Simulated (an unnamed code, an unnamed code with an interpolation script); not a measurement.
# G0W0 band structure of K2PdCl4 (P4/mmm)

G0W0 gives levels on a mesh alone; what do the bands of K2PdCl4 (P4/mmm) look like between the points?

Program: the unnamed code. Level of theory: LDA, Wannier functions and G0W0, plane waves, PAW. Results are calculated unless marked as measured.

**1. Starting point**

It takes space group P4/mmm (No. 123, tetragonal). The conventional cell has a = 7.026 Å, b = 7.026 Å, c = 4.080 Å, α = 90.00°, β = 90.00°, γ = 90.00°. K has 8 Cl at 3.22 Å nearest. Nearest to Pd lie 4 Cl at 2.31 Å. Nearest to Cl lie 1 Pd at 2.31 Å and 4 K at 3.22 Å. Farther neighbours and most contacts between anions are not listed.

Structure file:

```cif
data_structure
_symmetry_space_group_name_H-M 'P4/mmm'
_symmetry_Int_Tables_number 123
_cell_length_a 7.0259
_cell_length_b 7.0259
_cell_length_c 4.0797
_cell_angle_alpha 90.000
_cell_angle_beta 90.000
_cell_angle_gamma 90.000
_cell_volume 201.39
loop_
_atom_site_label
_atom_site_type_symbol
_atom_site_symmetry_multiplicity
_atom_site_Wyckoff_symbol
_atom_site_fract_x
_atom_site_fract_y
_atom_site_fract_z
_atom_site_occupancy
K1 K 2 e 0.00000 0.50000 0.50000 1
Pd1 Pd 1 a 0.00000 0.00000 0.00000 1
Cl1 Cl 4 j 0.23214 0.23214 0.00000 1
```

The cell and positions come from the Crystallography Open Database and are kept as given unless a step says otherwise.

**2. LDA bands**

Levels along a band path, at the cheap level, show where the edges lie and whether the meshes to come will hold them.

This step: DFT, LDA, plane waves, PAW; PAW set soft_1.

File input.yaml:

```yaml
crystal:
  lattice:
    - [7.0259, 0.0, 0.0]
    - [0.0, 7.0259, 0.0]
    - [0.0, 0.0, 4.0797]
  atoms:
    - { symbol: K, position: [0.0, 0.5, 0.5] }
    - { symbol: K, position: [0.5, 0.0, 0.5] }
    - { symbol: Pd, position: [0.0, 0.0, 0.0] }
    - { symbol: Cl, position: [0.23214, 0.23214, 0.0] }
    - { symbol: Cl, position: [0.76786, 0.23214, 0.0] }
    - { symbol: Cl, position: [0.76786, 0.76786, 0.0] }
    - { symbol: Cl, position: [0.23214, 0.76786, 0.0] }
kpoints:
  mp_grid: { grid: [2, 2, 4] }
  band_path:
    path:
      - [[0.0, 0.0, 0.0], [0.0, 0.5, 0.0], [0.5, 0.5, 0.0], [0.0, 0.0, 0.0], [0.0, 0.0, 0.5], [0.0, 0.5, 0.5], [0.5, 0.5, 0.5], [0.0, 0.0, 0.5]]
      - [[0.0, 0.5, 0.0], [0.0, 0.5, 0.5]]
      - [[0.5, 0.5, 0.0], [0.5, 0.5, 0.5]]
    npoints: 10
hamiltonian:
  xc: lda
  pseudopotentials: { kind: paw, paw: { folder: soft_1 }, xc_functional: pbe }
scf:
  occupations: { method: fermi_dirac, width: 0.02 }
  n_extra_bands: 107
output:
  eigenvalues: true
  fatbands: true
  write_density: true
  write_potential: true
  elf: true
  volumetric_format: npy
```

Started as:

```bash
$ dft run input.yaml --threads 8 --pin off --max-ram 18432MiB --backend cpu --events-out ev --progress --plain --runs-dir out
```

Numbers of over 12 decimals in the logs are rounded to 6 here.

The program printed:

```text
scf.n_extra_bands = 107 over 32 filled bands (N_el = 64.0): the run solves 139 bands
Engine: dft, x86_64-unknown-linux-gnu
Pseudopotentials: kind: paw
Pseudopotential: K, paw, valence charge 9, recommended cutoff 420 eV (normal), soft_1/K.paw
Pseudopotential: Pd, paw, valence charge 18, recommended cutoff 420 eV (normal), soft_1/Pd.paw
Pseudopotential: Cl, paw, valence charge 7, recommended cutoff 420 eV (normal), soft_1/Cl.paw
Functional definition: SPW92
  exchange = slater_x
  correlation = pw_c
Crystal: 7 atoms, lattice volume = 201.387 Å³
Basis set: ecut = 420 eV, 3945 PW (Γ)
Bands: 139, of which v1, the nominal top of the filled ones, is band 32 counted from 1 (31 counted from 0)
Symmetry: 16 space group operations
Space group: P4/mmm (ITA 123), of the structure as read, at distance tolerance 5.9e-5 Å
k-points: 9 of 16
Non-local potential: K, projectors of the file, l = 0: 3, l = 1: 2, l = 2: 2
Non-local potential: Pd, projectors of the file, l = 0: 2, l = 1: 2, l = 2: 2, l = 3: 1
Non-local potential: Cl, projectors of the file, l = 0: 2, l = 1: 2, l = 2: 1
PAW form: soft (Blöchl's): semilocal exchange-correlation on the pseudo side does not see the compensation charge
PAW frozen core: K, regenerated for the run's functional, and the local potential with it (the file was generated under x = pbe(κ = 0.804, μ = 0.219515), c = pbe(β = 0.066725))
PAW frozen core: Pd, regenerated for the run's functional, and the local potential with it (the file was generated under x = pbe(κ = 0.804, μ = 0.219515), c = pbe(β = 0.066725))
PAW frozen core: Cl, regenerated for the run's functional, and the local potential with it (the file was generated under x = pbe(κ = 0.804, μ = 0.219515), c = pbe(β = 0.066725))
PAW one-centre angular grid: K, 110 points (default); XC on 64 Gauss nodes
PAW one-centre angular grid: Pd, 590 points (default); XC on 64 Gauss nodes
PAW one-centre angular grid: Cl, 110 points (default); XC on 64 Gauss nodes
Initial density: superposition of atomic densities (chi_scale 0.1, normalization cell, long waves kept (reshape's long-wave potential 0.01 eV rms))
Initial wavefunctions: pseudopotential atomic-orbital guess
Functional: x = slater, c = lda
SCF iter   1: F=—  HF=-14027.550975 eV  |F-HF|=—  |Δ(HF+E_count)|=         —  Δρ=6.58e-2  dr2=1.33e1  ethr=3.10e-3  ⟨swp⟩=5.0  Hψ=5526  notcnv=0  defer=674
preconditioner: auto → Resta (q_TF=auto, 2.254 Å⁻¹)  ε∞=1.5  [insulator: Δε(μ)=1.476 eV  Ē_g=26.135 eV  σ=0.020 eV  W_gap=1.00  n_scr=38 (ndim 8)  ℏωp=18.9 eV  f_vac=0.091  D(μ)=0.00/eV (n_scr^D=0)  ε∞_Penn≈1.5]
SCF iter   2: F=—  HF=-14024.507169 eV  |F-HF|=—  |Δ(HF+E_count)|=    3.04e0  Δρ=4.79e-2  dr2=6.55e0  ethr=3.10e-3  ⟨swp⟩=3.0  Hψ=1858  notcnv=0  defer=901
SCF iter   3: F=—  HF=-14023.260382 eV  |F-HF|=—  |Δ(HF+E_count)|=    1.25e0  Δρ=1.87e-2  dr2=8.74e-1  ethr=3.10e-3  ⟨swp⟩=2.9  Hψ=1792  notcnv=0  defer=895
SCF iter   4: F=—  HF=-14023.027111 eV  |F-HF|=—  |Δ(HF+E_count)|=   2.33e-1  Δρ=6.42e-3  dr2=8.78e-2  ethr=1.36e-3  ⟨swp⟩=2.1  Hψ=1472  notcnv=0  defer=894
SCF iter   5: F=—  HF=-14022.993737 eV  |F-HF|=—  |Δ(HF+E_count)|=   3.34e-2  Δρ=1.19e-3  dr2=3.87e-3  ethr=1.37e-4  ⟨swp⟩=3.1  Hψ=600  notcnv=0  defer=902
SCF iter   6: F=—  HF=-14022.993055 eV  |F-HF|=—  |Δ(HF+E_count)|=   6.82e-4  Δρ=1.96e-4  dr2=1.14e-4  ethr=6.05e-6  ⟨swp⟩=2.1  Hψ=589  notcnv=0  defer=902
SCF iter   7: F=—  HF=-14022.993134 eV  |F-HF|=—  |Δ(HF+E_count)|=   7.90e-5  Δρ=2.85e-5  dr2=2.90e-6  ethr=1.78e-7  ⟨swp⟩=2.2  Hψ=564  notcnv=0  defer=902
SCF iter   8: F=—  HF=-14022.993136 eV  |F-HF|=—  |Δ(HF+E_count)|=   1.52e-6  Δρ=1.04e-5  dr2=2.72e-7  ethr=4.54e-9  ⟨swp⟩=2.2  Hψ=1502  notcnv=0  defer=902
SCF iter   9: F=-14022.993136 eV  HF=-14022.993136 eV  |F-HF|=1.46e-8  |Δ(HF+E_count)|=   1.91e-7  Δρ=4.29e-6  dr2=4.46e-8  ethr=1.56e-10  ⟨swp⟩=14.6  Hψ=10307  notcnv=0
SCF 1 converged in 9 iterations: F = -14022.993136 eV  dr2 = 4.46e-8
[...]
NSCF: frozen V_eff on 93 k-points
SCF converged after 9 iterations
Free energy (F): -14022.993136 eV
Harris-Foulkes:  -14022.993136 eV  (|F-HF|=1.46e-8)
Internal energy: -14022.993136 eV  (E = F + TS)
E sigma→0 (E₀):  -14022.993136 eV
Fermi energy:    3.204815 eV
--- Per-component energies (eV) ---
  E_band       = -730.344693
  E_kinetic    = 1565.930662
  E_local      = -6713.535400  (includes V_loc(G=0)·N_el)
  E_nonlocal   = 539.329102
  E_hartree    = 2675.033270
  E_xc         = -827.737494
  E_vxc        = -965.177938  (∫ρ·V_xc dr)
  E_paw        = -7669.210213  (= ΣΔE_a)
  E_vpaw       = -506.954127  (= ΣTr[D̂ρ^β])
  E_aug_tail   = 0.000626  (compensation charges beyond the density's cutoff)
  E_ewald      = -3594.761391
  E_core_change = 1.957702  (= ΣΔE_core)
  E_smearing   = -0.000000  (= −TS)
  E_closure    = -0.000000  (closes the sum)
  Σ components = -14022.993136   (vs F -14022.993136, Δ=0.00e0)
--- Band table (eV; the first three rows and the last of 9) ---
  k-point 0: bands = [... 28 lower, 1.6305, 1.7096, 2.4185, 2.4185, 4.6954, 6.4816, 7.8306, 9.4373, ... 103 higher]
  k-point 1: bands = [... 28 lower, 1.8047, 1.9950, 2.2975, 2.2975, 4.7140, 7.3409, 7.9967, 8.6681, ... 103 higher]
  k-point 2: bands = [... 28 lower, 1.9121, 2.1939, 2.1939, 2.4221, 4.7329, 6.7955, 8.9646, 9.1515, ... 103 higher]
  k-point 8: bands = [... 28 lower, 2.1139, 2.1139, 2.2091, 2.4991, 4.0378, 7.6176, 9.4459, 9.9495, ... 103 higher]
```

Run time: 13 s. Hardware: 8 threads of INTEL XEON PLATINUM 8581C at 2.10GHz (Emerald Rapids), shared host; peak memory 1.9 GiB.

This step gave:

```yaml
filled_bands: 32
gap: 1.390 eV
valence_top_at: A
conduction_bottom_at: M
least_direct_gap: 1.423 eV
```

The gap is indirect, with the least direct gap 0.03 eV higher.

Electronic bands along the path, in eV, zero at the top of the highest nominally filled band:

```
    point  band 29  band 30  band 31  band 32  band 33  band 34  band 35  band 36
        Γ    -0.87    -0.79    -0.08    -0.08     2.20     3.98     5.33     6.94
  halfway    -0.92    -0.62    -0.09    -0.05     2.04     4.36     5.68     6.22
        X    -0.90    -0.53    -0.10    -0.02     1.90     5.18     5.25     6.40
  halfway    -0.88    -0.32    -0.07    -0.02     1.63     5.43     5.54     6.48
        M    -0.87    -0.20    -0.03    -0.03     1.39     5.93     5.93     5.95
  halfway    -0.90    -0.43    -0.06    -0.06     1.83     4.71     5.98     6.37
        Γ    -0.87    -0.79    -0.08    -0.08     2.20     3.98     5.33     6.94
  halfway    -0.69    -0.50    -0.20    -0.20     2.21     4.84     5.50     6.17
        Z    -0.59    -0.31    -0.31    -0.08     2.23     4.30     6.47     6.65
  halfway    -0.50    -0.36    -0.30    -0.05     2.09     4.51     6.68     6.86
        R    -0.45    -0.42    -0.29    -0.02     1.96     4.80     6.43     7.22
  halfway    -0.40    -0.35    -0.34    -0.01     1.74     4.95     6.61     7.33
        A    -0.39    -0.39    -0.29     0.00     1.54     5.12     6.95     7.45
  halfway    -0.41    -0.35    -0.35    -0.03     1.91     4.70     6.70     7.05
        Z    -0.59    -0.31    -0.31    -0.08     2.23     4.30     6.47     6.65
jump to X    -0.90    -0.53    -0.10    -0.02     1.90     5.18     5.25     6.40
  halfway    -0.53    -0.41    -0.27    -0.17     1.93     5.44     5.94     6.51
        R    -0.45    -0.42    -0.29    -0.02     1.96     4.80     6.43     7.22
jump to M    -0.87    -0.20    -0.03    -0.03     1.39     5.93     5.93     5.95
  halfway    -0.43    -0.25    -0.23    -0.23     1.46     5.74     6.72     7.00
        A    -0.39    -0.39    -0.29     0.00     1.54     5.12     6.95     7.45
```

Electrostatic potential energy in the ab plane at fractional z = 0.000, with atoms of Pd and Cl within 0.2 Å of it. With pseudopotentials it is smooth inside the atoms' cores, unlike the true potential.

Values in eV, 11 rows by 16 columns, each cell a mean:
```
-38 -30  -4   3   5   7   8   7   7   8   7   6   4   1 -18 -37
 -6  -2 -12 -27 -25  -7   6   8   8   7   1 -19 -29 -21  -4  -4
  7   2 -26 -39 -38 -22   4   8   8   7  -7 -35 -39 -35  -8   6
  8   6  -4 -19 -18  -3   7   8   9   8   3 -12 -21 -12   3   7
  7   8   8   7   7   8   8   9   9   9   8   7   7   7   8   8
  7   8   8   8   8   9   9   9   9   9   9   9   8   8   8   7
  8   8   7   4   4   7   8   9   9   8   7   5   4   6   7   8
  8   5 -13 -30 -30 -10   6   8   9   7   0 -23 -32 -23  -1   7
  6   1 -25 -39 -38 -21   4   8   8   7  -6 -34 -39 -35  -8   5
-18  -9  -6 -16 -14   0   7   8   8   8   5  -8 -17 -11  -5 -15
-39 -34  -6   5   7   8   8   7   7   8   8   7   6   1 -23 -39
```
Columns run along a (7.0 Å; values clipped at the 3rd and 97th percentile), rows up along b (7.0 Å). Atoms in or near the plane, at fractional coordinates: Pd at (0.00, 0.00), Cl at (0.23, 0.23), Cl at (0.77, 0.23), Cl at (0.77, 0.77), Cl at (0.23, 0.77).

ELF in the ab plane at fractional z = 0.000, with atoms of Pd and Cl within 0.2 Å of it. It is the smooth field of the valence electrons, not physical close to the nuclei.

Values, 11 rows by 16 columns, each cell a mean:
```
0.36 0.30 0.29 0.40 0.45 0.40 0.23 0.04 0.02 0.13 0.34 0.44 0.44 0.33 0.29 0.32
0.27 0.36 0.72 0.72 0.78 0.86 0.71 0.19 0.06 0.50 0.83 0.85 0.71 0.76 0.54 0.26
0.15 0.61 0.79 0.43 0.52 0.85 0.75 0.23 0.07 0.56 0.85 0.73 0.34 0.67 0.77 0.31
0.10 0.57 0.85 0.86 0.81 0.75 0.52 0.12 0.03 0.33 0.68 0.80 0.83 0.87 0.76 0.26
0.03 0.19 0.45 0.54 0.47 0.32 0.14 0.02 0.01 0.07 0.23 0.41 0.53 0.51 0.32 0.07
0.01 0.03 0.08 0.10 0.08 0.05 0.02 0.00 0.00 0.01 0.03 0.07 0.10 0.09 0.05 0.01
0.05 0.33 0.65 0.73 0.67 0.50 0.25 0.04 0.01 0.13 0.39 0.60 0.72 0.71 0.50 0.13
0.12 0.62 0.86 0.78 0.75 0.80 0.62 0.16 0.05 0.42 0.75 0.79 0.73 0.84 0.79 0.29
0.15 0.57 0.78 0.42 0.54 0.86 0.77 0.24 0.08 0.58 0.86 0.75 0.35 0.66 0.74 0.29
0.36 0.28 0.59 0.74 0.80 0.81 0.60 0.15 0.05 0.40 0.75 0.82 0.76 0.69 0.39 0.29
0.29 0.37 0.27 0.23 0.25 0.20 0.10 0.02 0.01 0.06 0.16 0.23 0.25 0.23 0.37 0.31
```
Columns run along a (7.0 Å), rows up along b (7.0 Å). Atoms in or near the plane, at fractional coordinates: Pd at (0.00, 0.00), Cl at (0.23, 0.23), Cl at (0.77, 0.23), Cl at (0.77, 0.77), Cl at (0.23, 0.77).

**3. Wannier functions (Cl:3p Pd:4d) on 4×4×8**

Localised functions give a small Hamiltonian that interpolates between mesh points at no cost.

This step: maximally localised Wannier functions, LDA, plane waves, PAW; PAW set soft_1.

input.yaml, the sections that differ from step 2:

```yaml
kpoints:
  mp_grid: { grid: [2, 2, 4] }
scf:
  occupations: { method: fixed }
  n_extra_bands: 107
output:
  wannier:
    kmesh: [4, 4, 8]
    projections: [{ species: Cl, l: p, shell: 3 }, { species: Pd, l: d, shell: 4 }]
    minimise: true
    write_hr: true
    seedname: w
    conv_tol: 1.0e-06
    max_iter: 20000
    stability_check: false
    disentanglement:
      window: [-2.21, 7.39]
      frozen_window: [-2.21, 4.39]
      conv_tol: 1.0e-08
# crystal, hamiltonian: as in step 2
```

The program printed:

```text
[...]
Crystal: 7 atoms, lattice volume = 201.387 Å³
Basis set: ecut = 420 eV, 3945 PW (Γ)
Bands: 139, of which v1, the nominal top of the filled ones, is band 32 counted from 1 (31 counted from 0)
Symmetry: 16 space group operations
[...]
k-points: 9 of 16
[...]
SCF iter   1: F=—  HF=-14027.551244 eV  |F-HF|=—  |Δ(HF+E_count)|=         —  Δρ=6.59e-2  dr2=1.34e1  ethr=3.10e-3  ⟨swp⟩=4.1  Hψ=4440  notcnv=0  defer=899
[...]
SCF iter   9: F=-14022.993136 eV  HF=-14022.993136 eV  |F-HF|=2.47e-8  |Δ(HF+E_count)|=   4.55e-9  Δρ=2.59e-6  dr2=1.56e-8  ethr=1.56e-10  ⟨swp⟩=14.8  Hψ=11784  notcnv=0
SCF 1 converged in 9 iterations: F = -14022.993136 eV  dr2 = 1.56e-8
[...]
NSCF: frozen V_eff on 34 k-points
the Wannier pass solved 34 of the 128 points of its mesh, and has the states at the others by symmetry: states obtained by the crystal's operations at points that were solved too leave a residual of 5.41e-13 eV (read by the count's bands and the next), within 6.67e-6 eV
SCF converged after 9 iterations
Free energy (F): -14022.993136 eV
[...]
Internal energy: -14022.993136 eV  (E = F + TS)
E sigma→0 (E₀):  -14022.993136 eV
Fermi energy:    2.499158 eV
[...]
--- Band table (eV; the first three rows and the last of 9) ---
  k-point 0: bands = [... 28 lower, 1.6305, 1.7096, 2.4186, 2.4186, 4.6954, 6.4816, 7.8306, 9.4373, ... 103 higher]
  k-point 1: bands = [... 28 lower, 1.8047, 1.9951, 2.2976, 2.2976, 4.7141, 7.3409, 7.9967, 8.6680, ... 103 higher]
  k-point 2: bands = [... 28 lower, 1.9121, 2.1939, 2.1939, 2.4222, 4.7329, 6.7955, 8.9646, 9.1515, ... 103 higher]
  k-point 8: bands = [... 28 lower, 2.1139, 2.1139, 2.2091, 2.4992, 4.0379, 7.6175, 9.4459, 9.9495, ... 103 higher]
Wannier search: line search 1 of at most 20000: gauge-dependent spread (as the search counts it) 0.4601119 Å², largest recent change 8.1e-2 Å² against conv_tol 1.0e-6 Å², 0 stops escaped
```

Wall time 13 s (8 threads); peak memory 1.7 GiB; 94 s of CPU time.

w.win, one line in 2:

```text
! dft wannier90 interface
! states of the run's bands (counted from 1): 1-34
num_wann  = 17
conv_tol = 1e-6
dis_win_min = -2.21
dis_froz_min = -2.21
dis_num_iter = 10000
guiding_centres = true

Ang
                      0.0                   7.0259                      0.0
end unit_cell_cart
begin atoms_frac
K                        0.5                      0.0                      0.5
Cl                   0.23214                  0.23214                      0.0
Cl                   0.76786                  0.76786                      0.0
end atoms_frac
mp_grid = 4 4 8
```

Numbers from this step:

- gauge-invariant spread: 21.34 Å²
- diagonal spread: 7.58e-5 Å²
- off-diagonal spread: 0.3859 Å²
- total spread: 21.73 Å²
- least projectability: 0.7989
- localisation steps: 22
- disentanglement steps: 3
- r.m.s. interpolation error: 8.66e-5 eV
- r.m.s. error near the gap: 1.09e-4 eV

Near the gap the model misses directly solved bands by 0.1 meV r.m.s. and by 1 meV at most in the window tested. This tests the starting bands, not the corrections carried with them.

Wannier functions, by row:

```
function  x (Å)  y (Å)  z (Å)  spread (Å²)  nearest atom  distance (Å)
       1  1.616  1.616      0         1.42           Cl4         0.022
       2  1.652  1.589      0        1.416           Cl4         0.047
       3  1.589  1.652      0        1.416           Cl4         0.047
       4   5.41  1.616      0         1.42           Cl5         0.022
       5  5.374  1.589      0        1.416           Cl5         0.047
       6  5.437  1.652      0        1.416           Cl5         0.047
       7   5.41   5.41      0         1.42           Cl6         0.022
       8  5.374  5.437      0        1.416           Cl6         0.047
       9  5.437  5.374      0        1.416           Cl6         0.047
      10  1.616   5.41      0         1.42           Cl7         0.022
      11  1.652  5.437      0        1.416           Cl7         0.047
      12  1.589  5.374      0        1.416           Cl7         0.047
      13      0      0      0        1.074           Pd3             0
      14      0      0      0        0.849           Pd3             0
      15      0      0      0        0.849           Pd3             0
      16      0      0      0         0.86           Pd3             0
      17      0      0      0         1.09           Pd3             0
```

Frozen up to 1.89 eV; above it the model need not follow the bands. Electronic bands along the path, in eV, zero at the valence-band top:

```csv
point,band 29,band 30,band 31,band 32,band 33
Γ,-0.87,-0.79,-0.08,-0.08,2.20
halfway,-0.92,-0.62,-0.09,-0.05,2.04
X,-0.90,-0.53,-0.10,-0.02,1.90
halfway,-0.88,-0.32,-0.07,-0.02,1.63
M,-0.87,-0.20,-0.03,-0.03,1.39
halfway,-0.90,-0.43,-0.06,-0.06,1.83
Γ,-0.87,-0.79,-0.08,-0.08,2.20
halfway,-0.69,-0.50,-0.20,-0.20,2.21
Z,-0.59,-0.31,-0.31,-0.08,2.23
halfway,-0.50,-0.36,-0.30,-0.05,2.09
R,-0.45,-0.42,-0.29,-0.02,1.96
halfway,-0.40,-0.35,-0.34,-0.01,1.74
A,-0.39,-0.39,-0.29,0.00,1.54
halfway,-0.41,-0.35,-0.35,-0.03,1.91
Z,-0.59,-0.31,-0.31,-0.08,2.23
jump to X,-0.90,-0.53,-0.10,-0.02,1.90
halfway,-0.53,-0.41,-0.27,-0.17,1.93
R,-0.45,-0.42,-0.29,-0.02,1.96
jump to M,-0.87,-0.20,-0.03,-0.03,1.39
halfway,-0.43,-0.25,-0.23,-0.23,1.46
A,-0.39,-0.39,-0.29,0.00,1.54
```

The same for Kohn-Sham, solved directly:

```csv
point,band 29,band 30,band 31,band 32,band 33
Γ,-0.87,-0.79,-0.08,-0.08,2.20
X,-0.90,-0.53,-0.10,-0.02,1.90
M,-0.87,-0.20,-0.03,-0.03,1.39
Γ,-0.87,-0.79,-0.08,-0.08,2.20
Z,-0.59,-0.31,-0.31,-0.08,2.23
R,-0.45,-0.42,-0.29,-0.02,1.96
A,-0.39,-0.39,-0.29,0.00,1.54
Z,-0.59,-0.31,-0.31,-0.08,2.23
X,-0.90,-0.53,-0.10,-0.02,1.90
R,-0.45,-0.42,-0.29,-0.02,1.96
M,-0.87,-0.20,-0.03,-0.03,1.39
A,-0.39,-0.39,-0.29,0.00,1.54
```

[end of part 1 of 2]

[Paths, hosts, dates, memory and timing lines, banners, echoed tables and standing remarks are left out of the program output.]

[Logs are printed without paths, hosts, clocks, repeated set-up lines and the standing remarks that a program may print on its own settings, such as how far it seeks lower states.]

[Runs of the session that timed out or met a known fault of the program may be left out.]

[Hosts, paths, dates, database ids (printed as entryN), source tags and the programs' standing remarks are cut or masked in the printed files.]
